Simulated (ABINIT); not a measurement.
# PbI2 (P-3m1): G0W0 with and without spin-orbit coupling, part 2 of 2

Wanted: the effect of spin-orbit coupling on the quasiparticle gap of PbI2 (P-3m1).

ABINIT 10.8.3; PBE and many-body steps on it, plane waves. Known limits of the many-body steps: not at the basis limit; exchange with frozen shells missing; screening head approximate; no spin-orbit coupling in some runs; coarse k mesh.

So far. Step 4 (Scalar-relativistic): The gap on the mesh goes from 2.22 eV to 2.86 eV, a correction of +0.64 eV. Step 5 (Empty states on the mesh, 3×3×2 mesh, 216 bands): On this mesh the gap is 1.430 eV.

### 7. With spin-orbit coupling

This step: G0W0 on PBE with spin-orbit coupling, plane waves, norm-conserving pseudopotentials.

The input, run.abi:

```
acell 3*1.0 Angstrom
rprim 
  4.554999999978 0.000000000005 0.000000000000
  -2.277499999993 3.944745714217 0.000000000000
  0.000000000000 0.000000000000 6.977000000000
ntypat 2
znucl 82 53
natom 3
typat 1 2 2
xred 
  0.000000000000 0.000000000000 0.000000000000
  0.333333333333 0.666666666667 0.265000000000
  0.666666666667 0.333333333333 0.735000000000
pp_dirpath "pseudos"
pseudos "Pb.upf, I.upf"
ecut 31
nspinor 2
ngkpt 3 3 2
nshiftk 1
shiftk 0 0 0
kptopt 1
chksymbreak 0
istwfk *1
occopt 1
irdwfk 1
optdriver 4
nband 198
gwcalctyp 0
ecutsigx 31
symsigma 0
nkptgw 2
kptgw 
  0.0000000000 0.0000000000 0.5000000000
  0.0000000000 0.0000000000 0.0000000000
bdgw 
  25 32
  25 32
ecuteps 3.6
irdscr 1
ppmodel 1
indata_prefix "in"
outdata_prefix "out"
tmpdata_prefix "tmp"
```

Started as:

```sh
$ OMP_NUM_THREADS=1 mpirun -n 4 abinit run.abi > log
```

Numbers of over 12 decimals in the logs are rounded to 6 here.

The program printed:

```text
.Version 10.8.3 of ABINIT. v10.8.2 released Aug 2026.

 Symmetries : space group P-3 m 1 (#164); Bravais hP (primitive hexag.)
[... echo of the input left out ...]
== DATASET  1 ==================================================================
-   mpi_nproc: 4, omp_nthreads: 1 (-1 if OMP is not activated)

--- !DatasetInfo
iteration_state: {dtset: 1, }
dimensions: {natom: 3, nkpt: 6, mband: 198, nsppol: 1, nspinor: 2, nspden: 1, mpw: 7018, }
cutoff_energies: {ecut:  31.0, pawecutdg:  -1.0, }
electrons: {nelect:   2.80000000E+01, charge:   0.00000000E+00, occopt:   1.00000000E+00, tsmear:   1.00000000E-02, }

 SIGMA: Calculation of the GW corrections

 Based on a program developped by R.W. Godby, V. Olevano, G. Onida, and L. Reining.
 Incorporated in ABINIT by V. Olevano, G.-M. Rignanese, and M. Torrent.
.Using double precision arithmetic ; gwpc =  8

[... cell and pseudopotentials left out ...]
--------------------------------------------------------------------------------

 ==== K-mesh for the wavefunctions ====
 Number of points in the irreducible wedge :     6
[... list of points left out ...]
 Together with 12 symmetry operations and time-reversal symmetry
 yields    18 points in the full Brillouin Zone.

 ==== Q-mesh for screening function ====
 Number of points in the irreducible wedge :     6
[... list of points left out ...]
 Together with 12 symmetry operations and time-reversal symmetry
 yields    18 points in the full Brillouin Zone.

 vcoul_init : cutoff-mode = AUXILIARY_FUNCTION
 q-points for optical limit:   1
     1)      0.000010    0.000020    0.000030
 setmesh: FFT mesh size selected  =    40x   40x   72
          total number of points  =       115200

 Number of electrons calculated from density =   28.0000; Expected =   28.0000
[...]
number of omega for Sigma on real axis              0
 max omega for Sigma on real axis  [eV]           0.00
 zcut for avoiding poles [eV]                     0.10

 EPSILON^-1 parameters (SCR file):
 dimension of the eps^-1 matrix on file            287
 dimension of the eps^-1 matrix used               287
 number of plane-waves for wavefunctions          6957
 number of bands                                   198
 number of q-points in IBZ                           6
 number of frequencies                               2
 number of real frequencies                          1
 number of imag frequencies                          1

 matrix elements of self-energy operator (all in [eV])

 Perturbative Calculation

--- !SelfEnergy_ee
iteration_state: {dtset: 1, }
kpoint     : [   0.000,    0.000,    0.500, ]
spin       : 1
KS_gap     :    1.430
QP_gap     :    1.975
Delta_QP_KS:    0.545
data: !SigmaeeData |
     Band     E0 <VxcDFT>   SigX SigC(E0)      Z dSigC/dE  Sig(E)    E-E0       E
       25   0.862 -11.363 -13.761   2.027   0.771  -0.297 -11.649  -0.286   0.576
       26   0.862 -11.363 -13.761   2.027   0.771  -0.297 -11.649  -0.286   0.576
       27   1.460 -11.749 -13.582   1.520   0.778  -0.286 -11.992  -0.243   1.217
[...]
--- !SelfEnergy_ee
iteration_state: {dtset: 1, }
kpoint     : [   0.000,    0.000,    0.000, ]
spin       : 1
KS_gap     :    2.210
QP_gap     :    2.874
Delta_QP_KS:    0.664
data: !SigmaeeData |
     Band     E0 <VxcDFT>   SigX SigC(E0)      Z dSigC/dE  Sig(E)    E-E0       E
[...]
31   4.552  -9.400  -6.195  -2.839   0.796  -0.257  -9.109   0.291   4.843
       32   4.552  -9.400  -6.195  -2.839   0.796  -0.257  -9.109   0.291   4.843

== END DATASET(S) ==============================================================
================================================================================

 -outvars: echo values of variables after computation  --------
           etotal      0.0000000000E+00
            nband         198
             nkpt           6
          spgroup         164
 [... the other variables as echoed above ...]

 Calculation completed.
```

Elapsed: 2.2 min, on 4 MPI ranks of Arm Neoverse V1, shared host; peak memory 1.8 GiB; 9 min of CPU time.

Numbers from this step:

| Item | Value |
| --- | --- |
| G0W0 gap on the points computed | 1.975 eV |
| starting gap on the mesh | 1.430 eV |
| k of the valence top | 0, 0, 0.5 |
| k of the conduction bottom | 0, 0, 0.5 |
| Z at the valence top | 0.778 |
| Z at the conduction bottom | 0.795 |
| least direct G0W0 gap on the computed points | 1.975 eV |

Against G0W0 in ABINIT (3×3×2 mesh, 99 bands, screening to 98 eV, Godby-Needs plasmon pole), the gap moves by −0.886 eV.

### 8. The runs together

Times are wall times on 4 MPI ranks of Arm Neoverse V1, shared host, good to a factor of about two. A run's time includes the screening step that it read.

| run | mesh | bands | screening cutoff (eV) | DFT gap (eV) | gap on the mesh (eV) | direct (eV) | ε∞ used | time |
| --- | --- | --- | --- | --- | --- | --- | --- | --- |
| scalar-relativistic | 3×3×2 | 99 | 98 | 2.221 | 2.861 | 2.861 | 4.88 | 25 s |
| with spin-orbit coupling | 3×3×2 | 198 | 98 | 1.430 | 1.975 | 1.975 | 6.23 | 4.1 min |

### 9. Outcome

| Quantity | Value |
| --- | --- |
| scalar-relativistic | 2.861 eV |
| with spin-orbit coupling | 1.975 eV |
| known limits | not at the basis limit; exchange with frozen shells missing; screening head approximate; no spin-orbit coupling in some runs; coarse k mesh |

In words: With spin-orbit coupling: −0.886 eV against scalar-relativistic, −0.791 eV of it in the start. Bands and cutoff are finite, so the gap is not at the basis limit. The miss can reach some tenths of an eV and take either sign; the mesh is an error of its own. In the G0W0 runs levels were corrected at 2 k points alone, so a gap called «on the mesh» is the least over those, and an edge elsewhere would be missed. The 3×3×2 mesh is coarse for this cell, which bears on the long-range parts of exchange and screening. Where an edge is built on 6p states of lead, bismuth or thallium, scalar-relativistic gaps usually stand too wide, by a few tenths to over one eV. The norm-conserving file of at least one element keeps a d shell over frozen s and p shells of the same row. Exchange with those shells is missing from the self-energy, an error of 0.3 to 0.9 eV in cases checked, whose sign depends on which edge lies on those atoms. The long-wavelength limit of the screening leaves out the non-local commutator, which shifts ε∞.

[Paths, hosts, dates, memory and timing lines, banners, echoed tables and standing remarks are left out of the program output.]

[Logs are printed without paths, hosts, clocks, repeated set-up lines and the standing remarks that a program may print on its own settings, such as how far it seeks lower states.]

[Runs of the session that timed out or met a known fault of the program may be left out.]

[Hosts, paths, dates, database ids (printed as entryN), source tags and the programs' standing remarks are cut or masked in the printed files.]

[G0W0 gaps are taken among the corrected bands and points alone; a level outside them can change the order at an edge.]

[Where the unnamed code stands beside ABINIT at settings called matched, ABINIT's density can come from a denser mesh and the files from another edition; pairs whose starting gaps differed by over 0.03 eV were left out, so agreement reads better than it is.]
